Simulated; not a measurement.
# BAs (F-43m): in-plane stress against strain, fitted and tested on a withheld row

System: BAs (F-43m), 1 B and 1 As in the cell. From the study “BAs (F-43m) under biaxial strain in the (111) plane”.

Method: DFT PBE, scalar-relativistic, plane waves, PAW; PAW set soft_1. Settings shared by all rows: cutoff 420 eV. Only the zone centre was solved, so an instability at another wavevector cannot show here.

Stress is positive in compression; energies are extrapolated to zero smearing, and E0 is that at rest; the axis is the normal of the plane; the edges not held and the atoms are relaxed in each cell.

Computed values, one withheld:

```
strain (%)  in-plane stress (GPa)
        -4                  16.84
        -3                  12.09
        -2                   7.71
        -1                   3.68
         0                   0.00
         1                  -3.36
         2                      ?
         3                  -9.17
         4                 -11.66
```

Choose a law, fit it, and give the withheld in-plane stress (strain = 2 %).

**Law.** Hooke's law makes the stress proportional to the strain at first, and higher-order elasticity bends the line, so a cubic is fitted; stress is positive in compression. In symbols, σ = c0 + c1 x + c2 x² + c3 x³, x in %, with in-plane stress in GPa.

**Fit.** Least squares on 8 rows gives c0 = 6.3320e-5, c1 = -3.5189, c2 = 0.16196 and c3 = -0.0027258.

```
strain (%)  computed      fit  computed − fit
        -4     16.84   16.841          -0.001
        -3     12.09   12.088           0.002
        -2      7.71    7.708           0.002
        -1      3.68    3.684          -0.004
         0      0.00    0.000           0.000
         1     -3.36   -3.360           0.000
         3     -9.17   -9.173           0.003
         4    -11.66  -11.659          -0.001
```

The slope at zero strain gives a biaxial modulus of −100 c1 = 352 GPa in the (111) plane.

**Prediction.** At strain = 2 % the law predicts -6.412 GPa. The computed value is -6.41 GPa, within one unit of its last digit of the prediction. The row lies between fitted rows, so this is an interpolation. The miss is of the size of the rounding of the printed values.

Measured cost of this study's runs, whether or not they are used above (PBE, BAs, 2 atoms, cutoff 420 eV), all on 4 threads of Arm Neoverse V2, shared host:

| run | k-mesh | runs | wall time |
| --- | --- | --- | --- |
| cell relaxation | 10×10×10 | 1 | 2 s |
| cell relaxation | 12×12×12 | 9 | 2.5 to 7.9 s each |
| DFPT phonons | 12×12×12 | 9 | 19 to 26 s each |

[Logs are printed without paths, hosts, clocks, repeated set-up lines and the standing remarks that a program may print on its own settings, such as how far it seeks lower states.]

[Hosts, paths, dates, database ids (printed as entryN), source tags and the programs' standing remarks are cut or masked in the printed files.]
